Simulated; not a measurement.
# SiC (F-43m): V_Si, q = −1

Wanted: the geometry of V_Si at charge −1 in SiC (F-43m), and the states that it brings. We take a cell of 64 host atoms with 1 Si taken out.

Method: plane-wave PAW DFT, r2SCAN; relaxation and single points of a defect supercell at fixed charge in a uniform background.

## Step 1: Starting point

The cell holds 63 atoms: 31 Si and 32 C. Cell: a = 8.713 Å, b = 8.713 Å, c = 8.713 Å, α = 90.0°, β = 90.0°, γ = 90.0°. It derives from SiC (space group F-43m). Nearest the centre at fractional (0.500, 0.500, 0.500): C31 at 1.89 Å, C46 at 1.89 Å, C53 at 1.89 Å, C8 at 1.89 Å, Si27 at 3.08 Å, Si28 at 3.08 Å, Si19 at 3.08 Å, Si12 at 3.08 Å. The cell carries charge −1.

As a file:

```xyz
63
Lattice="8.7132 0.0000 0.0000 0.0000 0.0000 -8.7132 0.0000 8.7132 0.0000" Properties=species:S:1:pos:R:3 pbc="T T T"
Si    0.0000    0.0000    0.0000
Si    0.0000    2.1783   -2.1783
Si    2.1783    2.1783    0.0000
Si    2.1783    0.0000   -2.1783
C     1.0891    3.2674   -1.0891
C     1.0891    1.0891   -3.2674
C     3.2674    1.0891   -1.0891
C     3.2674    3.2674   -3.2674
Si    0.0000    4.3566    0.0000
Si    0.0000    6.5349   -2.1783
Si    2.1783    6.5349    0.0000
Si    2.1783    4.3566   -2.1783
C     1.0891    7.6240   -1.0891
C     1.0891    5.4457   -3.2674
C     3.2674    5.4457   -1.0891
C     3.2674    7.6240   -3.2674
Si    0.0000    0.0000   -4.3566
Si    0.0000    2.1783   -6.5349
Si    2.1783    2.1783   -4.3566
Si    2.1783    0.0000   -6.5349
C     1.0891    3.2674   -5.4457
C     1.0891    1.0891   -7.6240
C     3.2674    1.0891   -5.4457
C     3.2674    3.2674   -7.6240
Si    0.0000    4.3566   -4.3566
Si    0.0000    6.5349   -6.5349
Si    2.1783    6.5349   -4.3566
Si    2.1783    4.3566   -6.5349
C     1.0891    7.6240   -5.4457
C     1.0891    5.4457   -7.6240
C     3.2674    5.4457   -5.4457
C     3.2674    7.6240   -7.6240
Si    4.3566    0.0000    0.0000
Si    4.3566    2.1783   -2.1783
Si    6.5349    2.1783    0.0000
Si    6.5349    0.0000   -2.1783
C     5.4457    3.2674   -1.0891
C     5.4457    1.0891   -3.2674
C     7.6240    1.0891   -1.0891
C     7.6240    3.2674   -3.2674
Si    4.3566    4.3566    0.0000
Si    4.3566    6.5349   -2.1783
Si    6.5349    6.5349    0.0000
Si    6.5349    4.3566   -2.1783
C     5.4457    7.6240   -1.0891
C     5.4457    5.4457   -3.2674
C     7.6240    5.4457   -1.0891
C     7.6240    7.6240   -3.2674
Si    4.3566    0.0000   -4.3566
Si    4.3566    2.1783   -6.5349
Si    6.5349    2.1783   -4.3566
Si    6.5349    0.0000   -6.5349
C     5.4457    3.2674   -5.4457
C     5.4457    1.0891   -7.6240
C     7.6240    1.0891   -5.4457
C     7.6240    3.2674   -7.6240
Si    4.3566    6.5349   -6.5349
Si    6.5349    6.5349   -4.3566
Si    6.5349    4.3566   -6.5349
C     5.4457    7.6240   -5.4457
C     5.4457    5.4457   -7.6240
C     7.6240    5.4457   -5.4457
C     7.6240    7.6240   -7.6240
```

Screening for the image-charge correction: ε∞ = 7.06, ε0 = 10.43, computed on the host (DFPT, PBEsol, on the r2SCAN cell), and a cell off the functional's own equilibrium shifts the ionic part.

The cell's shortest repeat is 8.7 Å.

The total moment is held at 3 μB.

## Step 2: Geometry, r2SCAN

Each atom starts 0.05 Å or so off its site in a random direction: a symmetric start keeps its symmetry, and would miss off-centre moves and Jahn–Teller distortions. Forces are taken at one point at (¼, ¼, ¼). The cell holds 1 electron more than the neutral one, with a uniform background that keeps it neutral on the whole. The moment is locked at 3 μB to get this spin state; other moments, where tried, are runs of their own.

File qm1_M3.relax/input.yaml:

```yaml
crystal:
  lattice:
    - [4.35659249, 0.0, 0.0]
    - [0.0, 0.0, -4.35659249]
    - [0.0, 4.35659249, 0.0]
  atoms:
    - { symbol: Si, position: [0.0, 0.0, 0.0] }
    - { symbol: Si, position: [0.0, 0.5, 0.5] }
    - { symbol: Si, position: [0.5, 0.0, 0.5] }
    - { symbol: Si, position: [0.5, 0.5, 0.0] }
    - { symbol: C, position: [0.25, 0.25, 0.75] }
    - { symbol: C, position: [0.25, 0.75, 0.25] }
    - { symbol: C, position: [0.75, 0.25, 0.25] }
    - { symbol: C, position: [0.75, 0.75, 0.75] }
  supercell: [2, 2, 2]
  defects: [{ vacancy: 56 }]
total_charge: -1
basis:
  ecutwfc: 500
  xc_grid: 2
hamiltonian:
  xc: r2scan
  pseudopotentials: { kind: paw, paw: { folder: soft_1 } }
kpoints:
  mp_grid: { grid: [1, 1, 1], shift: [0.25, 0.25, 0.25] }
magnetization:
  spin_polarized: true
  initial_magnetization: 3
  spin_locking: { lock_magnetization: hard }
scf:
  occupations: { method: fixed }
  max_iter: 100
output:
  forces: true
  charged_corrections: { epsilon: 7.06, static_epsilon: 10.43 }
relax:
  f_tol: 0.02
  max_steps: 80
  random_displacement: { amplitude: 0.05, seed: 4998 }
checkpoint:
  write: "../qm1_M3.relax.run"
  compress: false
  write_wavefunctions: true
  write_every: 100000
```

The run is started by

```bash
> dft run input.yaml --threads 8 --pin off --max-ram 15073MiB --backend cpu --events-out ev --progress --plain --runs-dir out
```

Numbers of over 12 decimals in the logs are rounded to 6 here.

Output:

```text
[... repeated set-up lines and file paths are left out, and long positions are rounded to six places ...]
Warning: This run holds its total moment fixed (magnetization.spin_locking.lock_magnetization: hard) and mixes its density by anderson or broyden (scf.mixing.algorithm, typed or taken by auto). [...]
Engine: dft, aarch64-unknown-linux-gnu
Pseudopotentials: kind: paw
Pseudopotential: Si, paw, valence charge 4, recommended cutoff 500 eV (meta_gga), soft_1/Si.paw
Pseudopotential: C, paw, valence charge 4, recommended cutoff 500 eV (meta_gga), soft_1/C.paw
Functional definition: r2SCAN
  parameter k0 = 0.174
  parameter k1 = 0.065
  parameter a1 = 4.9479
  exchange = r2scan_x(k0 = k0, k1 = k1, a1 = a1)
  correlation = r2scan_c
Crystal: 63 atoms, lattice volume = 661.501 Å³
Basis set: ecut = 500 eV, 16831 PW (Γ), exchange–correlation on 128×128×128 points (8 copies of the dense FFT grid, shifted against one another)
Bands: 191, of which v1, the nominal top of the filled ones, is band 127 counted from 1 (126 counted from 0)
Symmetry: 1 space group operations
k-points: 1
Non-local potential: Si, projectors of the file, l = 0: 2, l = 1: 2, l = 2: 1
Non-local potential: C, projectors of the file, l = 0: 2, l = 1: 2, l = 2: 1
PAW form: soft (Blöchl's): semilocal exchange-correlation on the pseudo side does not see the compensation charge
PAW frozen core: Si, regenerated for the run's functional (the file was generated under x = pbe(κ = 0.804, μ = 0.219515), c = pbe(β = 0.066725))
PAW frozen core: C, regenerated for the run's functional (the file was generated under x = pbe(κ = 0.804, μ = 0.219515), c = pbe(β = 0.066725))
PAW one-centre angular grid: Si, 302 points (default); XC on 160 Gauss nodes
PAW one-centre angular grid: C, 302 points (default); XC on 219 of its mesh's 2255 points in the sphere
Initial density: superposition of atomic densities (chi_scale 0.1, normalization cell)
Starting moments: Σ|m| = 3 μB on 63 of 63 sites
Initial wavefunctions: pseudopotential atomic-orbital guess
Functional: x = r2scan, c = r2scan; τ floored in thin density (d = 2e-4 eV/Å³)
SCF iter   1: F=—  HF=-27902.226421 eV  |F-HF|=—  |Δ(HF+E_count)|=         —  Δρ=7.13e-2 (↑7.13e-2 ↓7.05e-2)  dr2=1.60e2  dr2_τ=4.29e0  dr2_m=7.68e-1  M=3.000 μB ∫|m|=3.021 μB  β_m=1.20  ethr=3.10e-3  ⟨swp⟩=5.0  Hψ=1328  notcnv=0  defer=120
preconditioner: auto → Resta (q_TF=auto, 2.324 Å⁻¹)  ε∞=3.9  [insulator: Δε(μ)=1.293 eV  Ē_g=13.455 eV  n_scr=146 (ndim 8)  ℏωp=23.0 eV  f_vac=0.000  ε∞_Penn≈3.9]
spin=Collinear: Resta preconditioning applied to the charge; magnetization (m = ρ↑ − ρ↓) channel mixes plain (no charge-response kernel on spin).
SCF iter   2: F=—  HF=-27872.553802 eV  |F-HF|=—  |Δ(HF+E_count)|=    2.97e1  Δρ=4.15e-2 (↑4.13e-2 ↓4.15e-2)  dr2=5.36e1  dr2_τ=2.09e-1  dr2_m=9.15e-3  M=3.000 μB ∫|m|=3.306 μB  β_m=1.20  ethr=3.10e-3  ⟨swp⟩=3.5  Hψ=668  notcnv=0  defer=123  κ⁻¹=1.0e0(r=1)
SCF iter   3: F=—  HF=-27862.620359 eV  |F-HF|=—  |Δ(HF+E_count)|=    9.93e0  Δρ=1.59e-2 (↑1.59e-2 ↓1.56e-2)  dr2=4.49e0  dr2_τ=2.18e-2  dr2_m=1.33e-2  M=3.000 μB ∫|m|=3.449 μB  β_m=1.20  ethr=3.10e-3  ⟨swp⟩=3.0  Hψ=667  notcnv=0  defer=123  κ⁻¹=6.6e-2(r=2)
SCF iter   4: F=—  HF=-27863.159613 eV  |F-HF|=—  |Δ(HF+E_count)|=   5.39e-1  Δρ=1.03e-2 (↑1.03e-2 ↓1.03e-2)  dr2=1.59e0  dr2_τ=8.71e-3  dr2_m=1.09e-3  M=3.000 μB ∫|m|=3.401 μB  β_m=1.20  ethr=1.78e-3  ⟨swp⟩=2.5  Hψ=500  notcnv=0  defer=123  κ⁻¹=3.9e-3(r=3)
SCF iter   5: F=—  HF=-27863.422662 eV  |F-HF|=—  |Δ(HF+E_count)|=   2.63e-1  Δρ=1.60e-3 (↑1.58e-3 ↓1.60e-3)  dr2=3.54e-2  dr2_τ=6.86e-4  dr2_m=4.00e-3  M=3.000 μB ∫|m|=3.373 μB  β_m=1.20  ethr=6.29e-4  ⟨swp⟩=3.0  Hψ=524  notcnv=0  defer=123  κ⁻¹=3.4e-4(r=4)
SCF iter   6: F=—  HF=-27863.436459 eV  |F-HF|=—  |Δ(HF+E_count)|=   1.38e-2  Δρ=7.79e-4 (↑7.79e-4 ↓7.72e-4)  dr2=1.05e-2  dr2_τ=9.56e-5  dr2_m=9.27e-5  M=3.000 μB ∫|m|=3.378 μB  β_m=1.20  ethr=1.40e-5  ⟨swp⟩=2.5  Hψ=497  notcnv=0  defer=125  κ⁻¹=1.1e-4(r=5)
SCF iter   7: F=—  HF=-27863.438272 eV  |F-HF|=—  |Δ(HF+E_count)|=   1.81e-3  Δρ=4.79e-4 (↑4.52e-4 ↓4.79e-4)  dr2=3.14e-3  dr2_τ=2.49e-5  dr2_m=3.54e-5  M=3.000 μB ∫|m|=3.379 μB  β_m=1.20  ethr=4.14e-6  ⟨swp⟩=2.0  Hψ=470  notcnv=0  defer=125  κ⁻¹=1.7e-5(r=6)
SCF iter   8: F=—  HF=-27863.439823 eV  |F-HF|=—  |Δ(HF+E_count)|=   1.55e-3  Δρ=1.65e-4 (↑1.58e-4 ↓1.65e-4)  dr2=4.05e-4  dr2_τ=4.91e-6  dr2_m=1.41e-5  M=3.000 μB ∫|m|=3.376 μB  β_m=1.20  ethr=1.24e-6  ⟨swp⟩=2.0  Hψ=581  notcnv=0  defer=125  κ⁻¹=2.2e-6(r=7)
SCF iter   9: F=—  HF=-27863.440047 eV  |F-HF|=—  |Δ(HF+E_count)|=   2.24e-4  Δρ=4.81e-5 (↑4.80e-5 ↓4.81e-5)  dr2=5.44e-5  dr2_τ=3.86e-7  dr2_m=1.16e-6  M=3.000 μB ∫|m|=3.374 μB  β_m=1.20  ethr=1.60e-7  ⟨swp⟩=2.0  Hψ=506  notcnv=0  defer=125  κ⁻¹=4.4e-7(r=8)
SCF iter  10: F=—  HF=-27863.440059 eV  |F-HF|=—  |Δ(HF+E_count)|=   1.16e-5  Δρ=2.37e-5 (↑2.24e-5 ↓2.37e-5)  dr2=1.01e-5  dr2_τ=6.52e-8  dr2_m=3.18e-7  M=3.000 μB ∫|m|=3.374 μB  β_m=1.20  ethr=3.95e-9  ⟨swp⟩=4.0  Hψ=1079  notcnv=0  κ⁻¹=1.9e-7(r=8)
SCF iter  11: F=-27863.440058 eV  HF=-27863.440059 eV  |F-HF|=4.95e-7  |Δ(HF+E_count)|=   1.04e-7  Δρ=1.27e-5 (↑1.26e-5 ↓1.27e-5)  dr2=3.31e-6  dr2_τ=1.81e-8  dr2_m=1.84e-8  M=3.000 μB ∫|m|=3.374 μB  ethr=3.95e-9  ⟨swp⟩=4.0  Hψ=891  notcnv=0
SCF 1 converged in 11 iterations: F = -27863.440058 eV  dr2 = 3.31e-6
  greatest PAW one-centre occupation: 0.698 electrons in one spin orbital (limit 2), on the C atom at site 52 (counted from 0), in its partial waves of l = 0
relax step   1: F+E_penalty+E_count = -27863.44005834 eV  Δ(F+E_penalty+E_count) = +0.000e0 eV  max|allowed force component| = 2.488e0 eV/Å  Δτ_max = 0.0000 Å  (11 SCF iters, dr2 threshold 1.00e-5 eV, accepted)
[... the SCF cycles and remarks between the steps are left out from here to the last step ...]
relax step   2: F+E_penalty+E_count = -27865.49720084 eV  Δ(F+E_penalty+E_count) = -2.057e0 eV  max|allowed force component| = 1.331e0 eV/Å  Δτ_max = 0.1508 Å  (8 SCF iters, dr2 threshold 1.00e-4 eV, accepted)
relax step   3: F+E_penalty+E_count = -27866.11226276 eV  Δ(F+E_penalty+E_count) = -6.151e-1 eV  max|allowed force component| = 1.113e-1 eV/Å  Δτ_max = 0.0528 Å  (7 SCF iters, dr2 threshold 1.00e-4 eV, accepted)
relax step   4: F+E_penalty+E_count = -27866.11492793 eV  Δ(F+E_penalty+E_count) = -2.665e-3 eV  max|allowed force component| = 1.405e-2 eV/Å  Δτ_max = 0.0067 Å  (7 SCF iters, dr2 threshold 7.74e-7 eV, accepted)
iter 1 solved again at ethr=1.03e-10 eV; its pass at ethr=3.10e-3 eV (dr2=2.60e-7 eV) is discarded
SCF iter   1: F=—  HF=-27866.114928 eV  |F-HF|=—  |Δ(HF+E_count)|=         —  Δρ=3.81e-6 (↑3.81e-6 ↓3.27e-6)  dr2=2.61e-7  dr2_τ=2.07e-9  dr2_m=7.53e-9  M=3.000 μB ∫|m|=3.383 μB  β_m=1.20  ethr=1.03e-10  ⟨swp⟩=1.0  Hψ=888  notcnv=0  defer=117
SCF iter   2: F=—  HF=-27866.114928 eV  |F-HF|=—  |Δ(HF+E_count)|=   6.60e-8  Δρ=2.59e-6 (↑2.59e-6 ↓2.54e-6)  dr2=1.44e-7  dr2_τ=7.20e-10  dr2_m=6.03e-10  M=3.000 μB ∫|m|=3.383 μB  β_m=1.20  ethr=1.03e-10  ⟨swp⟩=2.0  Hψ=365  notcnv=0  defer=117  κ⁻¹=1.0e0(r=1)
SCF iter   3: F=-27866.114928 eV  HF=-27866.114928 eV  |F-HF|=2.10e-8  |Δ(HF+E_count)|=   6.15e-8  Δρ=1.32e-6 (↑1.26e-6 ↓1.32e-6)  dr2=4.15e-8  dr2_τ=2.30e-10  dr2_m=3.47e-10  M=3.000 μB ∫|m|=3.383 μB  ethr=3.95e-11  ⟨swp⟩=3.5  Hψ=873  notcnv=0
SCF 5 converged in 3 iterations: F = -27866.114928 eV  dr2 = 4.15e-8
relax step   5: F+E_penalty+E_count = -27866.11492798 eV  Δ(F+E_penalty+E_count) = -5.288e-8 eV  max|allowed force component| = 1.398e-2 eV/Å  Δτ_max = 0.0000 Å  (3 SCF iters, accepted)
NSCF: frozen V_eff on 1 k-points
the band table was solved once a step of the walk had ended and its energy, with any forces and stress, was formed, with the checks that follow a solve (2167 applications of the Hamiltonian). They found nothing against the state; [...]
iter 1 solved again at ethr=1.64e-11 eV; its pass at ethr=3.10e-3 eV (dr2=4.14e-8 eV) is discarded
SCF iter   1: F=—  HF=-27866.114928 eV  |F-HF|=—  |Δ(HF+E_count)|=         —  Δρ=1.32e-6 (↑1.26e-6 ↓1.32e-6)  dr2=4.15e-8  dr2_τ=2.30e-10  dr2_m=3.47e-10  M=3.000 μB ∫|m|=3.383 μB  β_m=1.20  ethr=1.64e-11  ⟨swp⟩=1.0  Hψ=1062  notcnv=0
SCF iter   2: F=-27866.114928 eV  HF=-27866.114928 eV  |F-HF|=1.37e-8  |Δ(HF+E_count)|=   1.15e-8  Δρ=1.00e-6 (↑9.75e-7 ↓1.00e-6)  dr2=2.55e-8  dr2_τ=1.02e-10  dr2_m=3.60e-11  M=3.000 μB ∫|m|=3.383 μB  ethr=1.64e-11  ⟨swp⟩=3.0  Hψ=699  notcnv=0
SCF 6 converged in 2 iterations: F = -27866.114928 eV  dr2 = 2.55e-8
NSCF: frozen V_eff on 1 k-points
the band table was solved once a step of the walk had ended and its energy, with any forces and stress, was formed, with the checks that follow a solve (1355 applications of the Hamiltonian). They found nothing against the state; [...]
SCF converged after 2 iterations
Stability not checked: this state was not tested for a lower state beside it, because the mixer in use, unlike msr1, does not test its closes by its own steps (another_mixer; see scf.mixing.algorithm and scf.lower_state_search)
Magnetization: 3.0000 μB (128.0000 up, 125.0000 down)
Absolute magnetization: 3.3905 μB (∫|ρ↑−ρ↓|, with the PAW one-centre terms)
Spin contamination: 0.0342 ħ² per cell (⟨S²⟩ above its minimum at these occupations)
Per-site moments (μB) at R_I (Å): [(-1.612170507855167e-5, 0.777392), (-0.000684101, 0.776177), (-0.000684446, 0.776215), [... 60 left out ...]
Free energy (F): -27866.114928 eV
Harris-Foulkes:  -27866.114928 eV  (|F-HF|=1.37e-8)
Internal energy: -27866.114928 eV  (E = F + TS)
E sigma→0 (E₀):  -27866.114928 eV
Fermi energy:    9.401589 (↑ 9.401589, ↓ 9.178833) eV
--- Per-component energies (eV) ---
  E_band       = 731.440785
  E_kinetic    = 4245.878843
  E_local      = -3252.827731  (includes V_loc(G=0)·N_el)
  E_nonlocal   = 1393.528224
  E_hartree    = 1098.523249
  E_xc         = -3199.086892
  E_vxc        = -3726.179826  (∫ρ·V_xc dr)
  E_paw        = -19320.133763  (= ΣΔE_a)
  E_vpaw       = -299.614203  (= ΣTr[D̂ρ^β])
  E_aug_tail   = 0.000451  (compensation charges beyond the density's cutoff)
  E_vtau       = 173.609369  (kinetic-family band-sum trace: ∫τ·v_τ [+ j·A + Jᵃ·Aᵃ] dr)
  E_ewald      = -8828.835118
  E_core_change = -3.162190  (= ΣΔE_core)
  E_smearing   = -0.000000  (= −TS)
  E_closure    = 0.000000  (closes the sum)
  E_deformation_potential = -17.698271  (in the stress; not in F)
  Σ components = -27866.114928   (vs F -27866.114928, Δ=0.00e0)
--- Forces (eV/Å), atoms counted from 1 ---
  atom   1  Si    -0.00818808    -0.00046143     0.00079580
  atom   2  Si     0.00339231     0.00391901    -0.00632940
  [... 5 atoms left out ...]
  atom   8  C     -0.00664751     0.00073361     0.00181713
  [... 3 atoms left out ...]
  atom  12  Si     0.00320604     0.00528029    -0.00071161
  [... 6 atoms left out ...]
  atom  19  Si     0.00114926     0.00117343    -0.00328111
  [... 7 atoms left out ...]
  atom  27  Si     0.00432034    -0.00322572     0.01149807
  atom  28  Si     0.00516188    -0.00720821     0.00345012
  [... 2 atoms left out ...]
  atom  31  C     -0.00194792     0.00190070     0.00133107
  [... 12 atoms left out ...]
  atom  44  Si     0.00130824    -0.00213233    -0.00387805
  [... 1 atom left out ...]
  atom  46  C     -0.01033270     0.00199862     0.00343571
  [... 3 atoms left out ...]
  atom  50  Si    -0.00383458     0.00922340     0.00350344
  [... 2 atoms left out ...]
  atom  53  C     -0.00101346    -0.00100475     0.00530522
  [... 10 atoms left out ...]
  max |Σ_I F_I| component: 5.73e-3 eV/Å
--- Charged-cell corrections in eV (Makov–Payne, q = -1.000 e, ε = 10.430) ---
  F (periodic)     = -27866.114928  (uncorrected; the corrections below are reported, never added to it)
  E_corr1          = +0.224784  (monopole, q²α_M/2εL)
  F Makov-Payne    = -27865.890144  (F + E_corr1; no measured alignment; for a localised charge, not one spread in a band: unchecked)
  no potential alignment in this run, which stands beside a crystal: run the host's input off dft write-host-input, and read the two finished runs by dft place-levels (neither reads a slab, a wire or a sheet, whose cell leaves a vacuum)
--- Band table (eV) ---
  k-point 0 ↑: bands = ["-6.8514", "-6.0659", "-6.0655", "-5.9336", [... 183 left out ...] "17.7262", "17.7957", "17.7961", "17.7969"]
  k-point 0 ↓: bands = ["-6.8063", "-6.0241", "-6.0236", "-5.8677", [... 183 left out ...] "17.7637", "17.7982", "17.8618", "17.8649"]
--- Relaxed structure (5 steps of the walk, 5 accepted, 0 SCFs on fresh bases) ---
  F+E_penalty+E_count = -27866.11492798 eV   max|allowed force component| = 1.398e-2 eV/Å
  atoms:
    - { symbol: Si, position: [0.000242, -0.000322, 0.000524] }
    - { symbol: Si, position: [0.000699, 0.249822, 0.250703] }
    [... 5 atoms left out ...]
    - { symbol: C, position: [0.362870, 0.362372, 0.363201] }
    [... 3 atoms left out ...]
    - { symbol: Si, position: [0.250535, 0.250049, 0.501764] }
    [... 6 atoms left out ...]
    - { symbol: Si, position: [0.250510, 0.500915, 0.250876] }
    [... 7 atoms left out ...]
    - { symbol: Si, position: [0.251590, 0.499192, 0.749135] }
    - { symbol: Si, position: [0.251563, 0.748292, 0.500001] }
    [... 2 atoms left out ...]
    - { symbol: C, position: [0.364804, 0.634484, 0.635291] }
    [... 12 atoms left out ...]
    - { symbol: Si, position: [0.748799, 0.251054, 0.499993] }
    [... 1 atom left out ...]
    - { symbol: C, position: [0.635073, 0.364265, 0.635363] }
    [... 3 atoms left out ...]
    - { symbol: Si, position: [0.499668, 0.748310, 0.251853] }
    [... 2 atoms left out ...]
    - { symbol: C, position: [0.635084, 0.634553, 0.365039] }
    [... 10 atoms left out ...]
```

Elapsed: 1.8 min, on 8 threads of Arm Neoverse N1, shared host; peak memory 2.1 GiB.

The steps of the relaxation:

```tsv
step	energy less that of the first step (eV)	largest force component (eV/Å)
1	0.0000	2.4877
2	-2.0571	1.3312
3	-2.6722	0.1113
4	-2.6749	0.0141
5	-2.6749	0.0140
```

The atoms that moved most (Å, from the sites as typed, ahead of the random displacement, the mean shift of all atoms taken out):

```tsv
atom	dx	dy	dz	length
C8	-0.106	-0.106	0.106	0.184
C53	0.087	-0.090	-0.087	0.153
C46	0.087	0.087	0.090	0.152
C31	-0.089	0.086	-0.087	0.151
Si27	0.013	-0.011	0.003	0.018
Si44	-0.011	-0.003	-0.013	0.017
Si28	0.013	-0.003	0.011	0.017
Si42	-0.004	-0.011	-0.013	0.017
```

The largest force component ends at 0.0140 eV/Å, within the tolerance of 0.02 eV/Å. The energy fell by 2.67 eV, counted from the randomly displaced start.

Neighbours of the ideal centre at the end:

```tsv
atom	distance (Å)
C53	2.035
C31	2.037
C46	2.043
C8	2.070
Si50	3.059
Si28	3.060
Si51	3.062
Si27	3.065
Si44	3.067
Si59	3.067
Si42	3.069
Si57	3.069
Si19	3.072
Si58	3.073
Si34	3.074
Si12	3.077
```

[end of part 1 of 2]

[Logs are printed without paths, hosts, clocks, repeated set-up lines and the standing remarks that a program may print on its own settings, such as how far it seeks lower states.]

[Hosts, paths, dates, database ids (printed as entryN), source tags and the programs' standing remarks are cut or masked in the printed files.]

[A defect's name tells the site on which it was built; relaxed atoms can leave that site.]

[For some hosts the program warned that the k-mesh of the response run may be too coarse for force constants and the static dielectric constant; such warnings are not shown here.]
